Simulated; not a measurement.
# Pd (Palladium): does it carry moments?

Several magnetic starts are tried on Pd (Palladium).

Calculated with an electronic-structure code; PBE with U = 1.8 eV on Pd d, ortho-atomic projectors; plane waves, U on orthogonalised atomic orbitals unless named otherwise, collinear spin, no spin–orbit coupling.

### Step 1. Starting point

The structure is cubic, space group Fm-3m (No. 225). Conventional cell: a = 3.893 Å, b = 3.893 Å, c = 3.893 Å, α = 90.00°, β = 90.00°, γ = 90.00°. Nearest to Pd lie 12 Pd at 2.75 Å.

### Step 2. A first run with parallel moments

One run in the crystal's own cell, under PBE with U = 1.8 eV on Pd d, ortho-atomic projectors, shows which elements keep a moment. Transition or f elements with 0.3 μB or more enter the spin model; moments induced on other atoms do not.

File input.yaml:

```yaml
crystal:
  lattice:
    - [0.0, 1.9465, 1.9465]
    - [1.9465, 0.0, 1.9465]
    - [1.9465, 1.9465, 0.0]
  atoms:
    - { symbol: Pd, position: [0.0, 0.0, 0.0], spin: 0.6 }
magnetization:
  spin_polarized: true
kpoints:
  mp_grid: { grid: [17, 17, 17] }
hamiltonian:
  xc: pbe
  hubbard:
    sites: [{ species: Pd, l: d, u_eff: 1.8 }]
    projectors: ortho-atomic
scf:
  occupations: { method: fermi_dirac, width: 0.1 }
output:
  eigenvalues: true
```

Started as:

```bash
dft run input.yaml --threads 4 --pin off --max-ram 8192MiB --backend cpu --events-out ev --progress --plain --runs-dir out
```

Numbers of over 12 decimals in the logs are rounded to 6 here.

Log:

```text
Engine: dft, aarch64-unknown-linux-gnu
Pseudopotentials: kind: paw
Pseudopotential: Pd, paw, valence charge 18, recommended cutoff 420 eV (normal), Pd.paw
Functional definition: PBE
  parameter kappa = 0.804
  parameter beta = 0.066725
  exchange = pbe_x(kappa = kappa, mu = beta*pi^2/3)
  correlation = pbe_c(beta = beta)
Crystal: 1 atoms, lattice volume = 14.750 Å³
Basis set: ecut = 420 eV, 283 PW (Γ)
Bands: 14, of which v1, the nominal top of the filled ones, is band 9 counted from 1 (8 counted from 0)
Symmetry: 48 space group operations
Space group: Fm-3m (ITA 225), of the structure as read, at distance tolerance 2.5e-5 Å
Magnetic group: BNS 225.116 (UNI 1618), of the structure as read, at distance tolerance 2.5e-5 Å
k-points: 165 of 4913
Non-local potential: Pd, projectors of the file, l = 0: 2, l = 1: 2, l = 2: 2, l = 3: 1
PAW form: soft (Blöchl's): semilocal exchange-correlation on the pseudo side does not see the compensation charge
PAW one-centre angular grid: Pd, 590 points (default); XC on 64 Gauss nodes
Initial density: superposition of atomic densities (chi_scale 0.1, normalization cell)
Starting moments: Σ|m| = 0.6 μB on 1 of 1 site
Initial wavefunctions: pseudopotential atomic-orbital guess
Functional: x = pbe(κ = 0.804, μ = 0.219515), c = pbe(β = 0.066725)
SCF iter   1: F=—  HF=-6973.091275 eV  |F-HF|=—  |Δ(HF+E_count)|=         —  Δρ=7.92e-2 (↑7.92e-2 ↓6.02e-2)  dr2=2.78e0  dr2_m=3.02e-2  M=0.399 μB ∫|m|=0.409 μB  β_m=0.30  ethr=3.10e-3  ⟨swp⟩=5.0  Hψ=24169  notcnv=0
preconditioner: auto → none  [metal: Δε(μ)=0.017 eV  Ē_g=16.307 eV  σ=0.100 eV  W_gap=0.04  n_scr=8 (ndim 8)  ℏωp=30.6 eV  f_vac=0.000  D(μ)=1.38/eV (n_scr^D=14)  sad-step TF]
SCF iter   2: F=—  HF=-6972.616203 eV  |F-HF|=—  |Δ(HF+E_count)|=   4.75e-1  Δρ=4.81e-2 (↑4.81e-2 ↓3.66e-2)  dr2=9.97e-1  dr2_m=1.65e-2  M=0.388 μB ∫|m|=0.401 μB  β_m=0.30  ethr=3.10e-3  ⟨swp⟩=2.5  Hψ=9292  notcnv=0  defer=130
SCF iter   3: F=—  HF=-6972.363945 eV  |F-HF|=—  |Δ(HF+E_count)|=   2.52e-1  Δρ=1.82e-2 (↑1.23e-2 ↓1.82e-2)  dr2=3.29e-2  dr2_m=1.29e-2  M=0.351 μB ∫|m|=0.369 μB  β_m=0.30  ethr=3.10e-3  ⟨swp⟩=2.0  Hψ=7549  notcnv=0  defer=130
SCF iter   4: F=—  HF=-6972.369534 eV  |F-HF|=—  |Δ(HF+E_count)|=   5.59e-3  Δρ=8.39e-3 (↑8.39e-3 ↓6.83e-3)  dr2=1.03e-3  dr2_m=7.64e-3  M=0.342 μB ∫|m|=0.361 μB  β_m=0.30  ethr=1.83e-4  ⟨swp⟩=2.0  Hψ=11265  notcnv=0  defer=149
SCF iter   5: F=—  HF=-6972.371300 eV  |F-HF|=—  |Δ(HF+E_count)|=   1.77e-3  Δρ=6.05e-3 (↑5.87e-3 ↓6.05e-3)  dr2=7.32e-5  dr2_m=4.72e-3  M=0.333 μB ∫|m|=0.353 μB  β_m=0.30  ethr=5.74e-6  ⟨swp⟩=2.3  Hψ=6003  notcnv=0  defer=149
[...]
SCF iter  12: F=—  HF=-6972.374149 eV  |F-HF|=—  |Δ(HF+E_count)|=   7.03e-6  Δρ=7.21e-5 (↑6.74e-5 ↓7.21e-5)  dr2=6.36e-7  dr2_m=4.44e-7  M=0.260 μB ∫|m|=0.277 μB  β_m=0.79  ethr=2.36e-9  ⟨swp⟩=2.8  Hψ=8323  notcnv=0  defer=149
iter 13 did not close the SCF: its close was put off for a magnetic moment that had not settled (scf_convergence_deferred on its scf_iter line)
SCF iter  13: F=-6972.374149 eV  HF=-6972.374149 eV  |F-HF|=1.06e-8  |Δ(HF+E_count)|=   4.06e-7  Δρ=1.48e-5 (↑8.19e-6 ↓1.48e-5)  dr2=5.85e-9  dr2_m=1.75e-8  M=0.258 μB ∫|m|=0.275 μB  β_m=0.90  ethr=5.56e-10  ⟨swp⟩=3.1  Hψ=15301  notcnv=0
iter 14 did not close the SCF: its close was put off for a magnetic moment that had not settled (scf_convergence_deferred on its scf_iter line)
SCF iter  14: F=-6972.374149 eV  HF=-6972.374149 eV  |F-HF|=8.12e-10  |Δ(HF+E_count)|=   3.37e-8  Δρ=3.39e-6 (↑3.39e-6 ↓3.21e-6)  dr2=1.17e-11  dr2_m=1.46e-9  M=0.258 μB ∫|m|=0.275 μB  β_m=0.95  ethr=3.25e-11  ⟨swp⟩=1.0  Hψ=12804  notcnv=0
SCF iter  15: F=-6972.374149 eV  HF=-6972.374149 eV  |F-HF|=9.09e-12  |Δ(HF+E_count)|=   3.56e-9  Δρ=4.60e-7 (↑4.60e-7 ↓3.39e-7)  dr2=2.09e-12  dr2_m=2.14e-11  M=0.258 μB ∫|m|=0.276 μB  ethr=1.00e-12  ⟨swp⟩=1.0  Hψ=13494  notcnv=0
SCF 1 converged in 15 iterations: F = -6972.374149 eV  dr2 = 2.09e-12
[...]
SCF converged after 15 iterations
Magnetization: 0.2582 μB (9.1291 up, 8.8709 down)
Absolute magnetization: 0.2755 μB (∫|ρ↑−ρ↓|, with the PAW one-centre terms)
Spin contamination: 0.0015 ħ² per cell (⟨S²⟩ above its minimum at these occupations)
Per-site moments (μB) at R_I (Å): [(0.265913, 1.135516)]
Free energy (F): -6972.374149 eV
Harris-Foulkes:  -6972.374149 eV  (|F-HF|=9.09e-12)
Internal energy: -6972.325123 eV  (E = F + TS)
E sigma→0 (E₀):  -6972.349636 eV
Entropy (-TS):   -0.049026 eV (-49.026 meV/atom)
Fermi energy:    19.295654 eV
--- Per-component energies (eV) ---
  E_band       = -141.071714
  E_kinetic    = 515.230732
  E_local      = -1753.217998  (includes V_loc(G=0)·N_el)
  E_nonlocal   = 217.771071
  E_hartree    = 714.481261
  E_xc         = -168.942830
  E_vxc        = -211.986722  (∫ρ·V_xc dr)
  E_hubbard    = 0.457890  (on-site DFT+U / exact-exchange correction)
  E_vhub       = -7.588321  (the Hubbard potential's part of the band-sum identity)
  E_paw        = -3750.789041  (= ΣΔE_a)
  E_vpaw       = -330.243159  (= ΣTr[D̂ρ^β])
  E_aug_tail   = 0.000238  (compensation charges beyond the density's cutoff)
  E_ewald      = -2747.316447
  E_smearing   = -0.049026  (= −TS)
  E_closure    = 0.000000  (closes the sum)
  Σ components = -6972.374149   (vs F -6972.374149, Δ=0.00e0)
--- Band table (eV; the first three rows and the last of 330) ---
  k-point 0 ↑: bands = [... 5 lower, 16.1689, 16.1689, 16.1689, 17.7960, 17.7960, 36.8489, 41.5515, 41.5515, ... 1 higher]
  k-point 1 ↑: bands = [... 5 lower, 16.1255, 16.2130, 16.2130, 17.7746, 17.7746, 36.9840, 40.7531, 41.6990, ... 1 higher]
  k-point 2 ↑: bands = [... 5 lower, 16.0403, 16.3258, 16.3258, 17.7323, 17.7323, 37.2745, 39.1529, 42.1163, ... 1 higher]
  k-point 164 ↓: bands = [... 5 lower, 15.7480, 16.1203, 17.9054, 19.6558, 27.9428, 29.2836, 30.5225, 31.7943, ... 1 higher]
Occupation matrices written to <dir>
```

Elapsed: 1.8 s, on 4 threads of Arm Neoverse V1, shared host; peak memory 0.27 GiB.

The column dr2 measures how far the density is from self-consistency, as an energy; F and HF (Harris–Foulkes) agree once it is small.

Spin moment in the sphere by atom:

| atom | spin moment in the sphere (μB) |
| --- | --- |
| Pd1 | 0.266 |

The run ends ferromagnetic; no element reaches 0.3 μB.

### Step 3. Parallel start

The parallel start is run again with a narrower occupation width, which is kinder to small moments.

Edit input.yaml of step 2 so:

```diff
@@ -17,3 +17,3 @@
 scf:
-  occupations: { method: fermi_dirac, width: 0.1 }
+  occupations: { method: fermi_dirac, width: 0.08 }
 output:
```

Log:

```text
[...]
Crystal: 1 atoms, lattice volume = 14.750 Å³
Basis set: ecut = 420 eV, 283 PW (Γ)
Bands: 14, of which v1, the nominal top of the filled ones, is band 9 counted from 1 (8 counted from 0)
[... 1 set-up line left out ...]
[...]
k-points: 165 of 4913
[...]
Starting moments: Σ|m| = 0.6 μB on 1 of 1 site
[...]
SCF iter   1: F=—  HF=-6973.083145 eV  |F-HF|=—  |Δ(HF+E_count)|=         —  Δρ=7.82e-2 (↑7.82e-2 ↓6.12e-2)  dr2=2.78e0  dr2_m=2.63e-2  M=0.416 μB ∫|m|=0.426 μB  β_m=0.30  ethr=3.10e-3  ⟨swp⟩=5.1  Hψ=24264  notcnv=0
[...]
SCF iter  14: F=-6972.365399 eV  HF=-6972.365399 eV  |F-HF|=6.82e-11  |Δ(HF+E_count)|=   5.08e-9  Δρ=7.76e-7 (↑6.50e-7 ↓7.76e-7)  dr2=3.32e-12  dr2_m=6.60e-11  M=0.313 μB ∫|m|=0.333 μB  ethr=1.47e-11  ⟨swp⟩=1.0  Hψ=13059  notcnv=0
SCF 1 converged in 14 iterations: F = -6972.365399 eV  dr2 = 3.32e-12
[...]
SCF converged after 14 iterations
Magnetization: 0.3125 μB (9.1563 up, 8.8437 down)
Absolute magnetization: 0.3335 μB (∫|ρ↑−ρ↓|, with the PAW one-centre terms)
[...]
Per-site moments (μB) at R_I (Å): [(0.321869, 1.135516)]
Free energy (F): -6972.365399 eV
[...]
Internal energy: -6972.334471 eV  (E = F + TS)
E sigma→0 (E₀):  -6972.349935 eV
Entropy (-TS):   -0.030927 eV (-30.927 meV/atom)
Fermi energy:    19.302759 eV
[...]
--- Band table (eV; the first three rows and the last of 330) ---
  k-point 0 ↑: bands = [... 5 lower, 16.1324, 16.1324, 16.1324, 17.7765, 17.7765, 36.8477, 41.5512, 41.5512, ... 1 higher]
  k-point 1 ↑: bands = [... 5 lower, 16.0891, 16.1764, 16.1764, 17.7551, 17.7551, 36.9825, 40.7530, 41.6986, ... 1 higher]
  k-point 2 ↑: bands = [... 5 lower, 16.0052, 16.2893, 16.2893, 17.7126, 17.7126, 37.2721, 39.1527, 42.1155, ... 1 higher]
  k-point 164 ↓: bands = [... 5 lower, 15.7814, 16.1535, 17.9222, 19.6974, 27.9502, 29.2902, 30.5291, 31.7993, ... 1 higher]
Occupation matrices written to <dir>
```

Elapsed: 1.7 s, on 4 threads; peak memory 0.27 GiB; 6.2 s of CPU time.

Spin moment in the sphere by atom:

| atom | spin moment in the sphere (μB) |
| --- | --- |
| Pd1 | 0.322 |

The run ends ferromagnetic.

### Step 4. Compensated q=(0,0,1/2) +− start

Some crystals lose a parallel moment but keep an opposed one, so this pattern is tried.

input.yaml, the sections that differ from step 3:

```yaml
crystal:
  lattice:
    - [0.0, 1.9465, 1.9465]
    - [1.9465, 0.0, 1.9465]
    - [3.893, 3.893, 0.0]
  atoms:
    - { symbol: Pd, position: [0.0, 0.0, 0.0], spin: 0.6 }
    - { symbol: Pd, position: [0.0, 0.0, 0.5], spin: -0.6 }
kpoints:
  mp_grid: { grid: [18, 18, 9] }
output:
  eigenvalues: true
  write_density: true
  write_potential: true
  elf: true
  volumetric_format: npy
# magnetization, hamiltonian, scf: as in step 3
```

Log:

```text
[...]
Crystal: 2 atoms, lattice volume = 29.500 Å³
Basis set: ecut = 420 eV, 555 PW (Γ)
Bands: 23, of which v1, the nominal top of the filled ones, is band 18 counted from 1 (17 counted from 0)
Symmetry: 12 space group operations
[...]
k-points: 290 of 2916
[...]
Starting moments: Σ|m| = 1.2 μB on 2 of 2 sites
[...]
k-point 1 ↑: bands = [... 14 lower, 16.1518, 17.7394, 17.7394, 18.8703, 18.8703, 20.3271, 27.7859, 36.3533, ... 1 higher]
  k-point 2 ↑: bands = [... 14 lower, 16.2549, 17.6990, 17.6990, 18.6538, 18.6538, 19.2113, 29.3392, 36.6797, ... 1 higher]
  k-point 289 ↓: bands = [... 14 lower, 17.7556, 17.8123, 19.0595, 19.2405, 25.9988, 26.2078, 27.8905, 28.5114, ... 1 higher]
Occupation matrices written to <dir>
[key lines of the parts left out:]
SCF converged after 2 iterations
Magnetization: 0.6713 μB (18.3357 up, 17.6643 down)
Free energy (F): -13944.732182 eV
Fermi energy:    19.289082 eV
```

The job ended after 32 s (4 threads; peak memory 1.3 GiB; 2.1 min of CPU time).

Spin moment in the sphere by atom:

| atom | spin moment in the sphere (μB) |
| --- | --- |
| Pd1 | 0.346 |
| Pd2 | 0.346 |

The run ends ferromagnetic.

### Step 5. Compensated q=(0,1/2,1/2) +− start

Some crystals lose a parallel moment but keep an opposed one, so this pattern is tried.

This run holds the same structure in another cell (b 2.753 → 5.506 Å, c 5.506 → 4.768 Å, α 60.0 → 30.0°, β 60.0 → 54.7°).

input.yaml, the sections that differ from step 4:

```yaml
crystal:
  lattice:
    - [0.0, 1.9465, 1.9465]
    - [3.893, 0.0, 3.893]
    - [3.893, 1.9465, 1.9465]
  atoms:
    - { symbol: Pd, position: [0.0, 0.0, 0.0], spin: 0.6 }
    - { symbol: Pd, position: [0.0, 0.5, 0.0], spin: -0.6 }
kpoints:
  mp_grid: { grid: [17, 17, 17] }
output:
  eigenvalues: true
# magnetization, hamiltonian, scf: as in step 4
```

Log:

```text
[...]
Crystal: 2 atoms, lattice volume = 29.500 Å³
Basis set: ecut = 420 eV, 585 PW (Γ)
Bands: 23, of which v1, the nominal top of the filled ones, is band 18 counted from 1 (17 counted from 0)
Symmetry: 16 space group operations
[...]
k-points: 405 of 4913
[...]
Starting moments: Σ|m| = 1.2 μB on 2 of 2 sites
[...]
k-point 1 ↑: bands = [... 14 lower, 17.7529, 17.7529, 18.8684, 18.9778, 19.2200, 23.3042, 30.8266, 32.6279, ... 1 higher]
  k-point 2 ↑: bands = [... 14 lower, 17.7104, 17.7105, 18.2727, 18.5527, 19.1506, 23.5215, 31.2735, 31.9670, ... 1 higher]
  k-point 404 ↓: bands = [... 14 lower, 17.9138, 17.9204, 19.6974, 19.6981, 27.9481, 28.5052, 28.6157, 29.2882, ... 1 higher]
Occupation matrices written to <dir>
[key lines of the parts left out:]
SCF converged after 2 iterations
Magnetization: 0.6219 μB (18.3110 up, 17.6890 down)
Free energy (F): -13944.732553 eV
Fermi energy:    19.295020 eV
```

It took 44 s on 4 threads; peak memory 1.7 GiB; 2.9 min of CPU time.

Spin moment in the sphere by atom:

| atom | spin moment in the sphere (μB) |
| --- | --- |
| Pd1 | 0.321 |
| Pd2 | 0.321 |

The run ends ferromagnetic.

### Step 6. Outcome

* start “parallel +”: ferromagnetic, largest moment 0.322 μB, 1.1 meV an atom
* start “compensated q=(0,0,1/2) +−”: ferromagnetic, largest moment 0.346 μB, 0.1 meV an atom
* start “compensated q=(0,1/2,1/2) +−”: ferromagnetic, largest moment 0.321 μB, 0.0 meV an atom

**Reading.** Pd (Palladium) kept no moment of 0.3 μB in the first parallel run. Of the further starts the lowest ends ferromagnetic, with moments up to 0.32 μB. Moments of this size hang on the mesh and the occupation width. Energies are taken at zero occupation width, and those of different cells carry their own mesh errors.

[Logs and program files are shortened in this print: banners, set-up blocks, solver, clock and traceback lines can be left out without a mark of their own.]

[Logs are printed without paths, hosts, clocks, repeated set-up lines and the standing remarks that a program may print on its own settings, such as how far it seeks lower states.]

[Hosts, paths, dates, database ids (printed as entryN), source tags and the programs' standing remarks are cut or masked in the printed files.]

[Where a cell is said to come from a database of computed structures, the database is the Materials Project.]
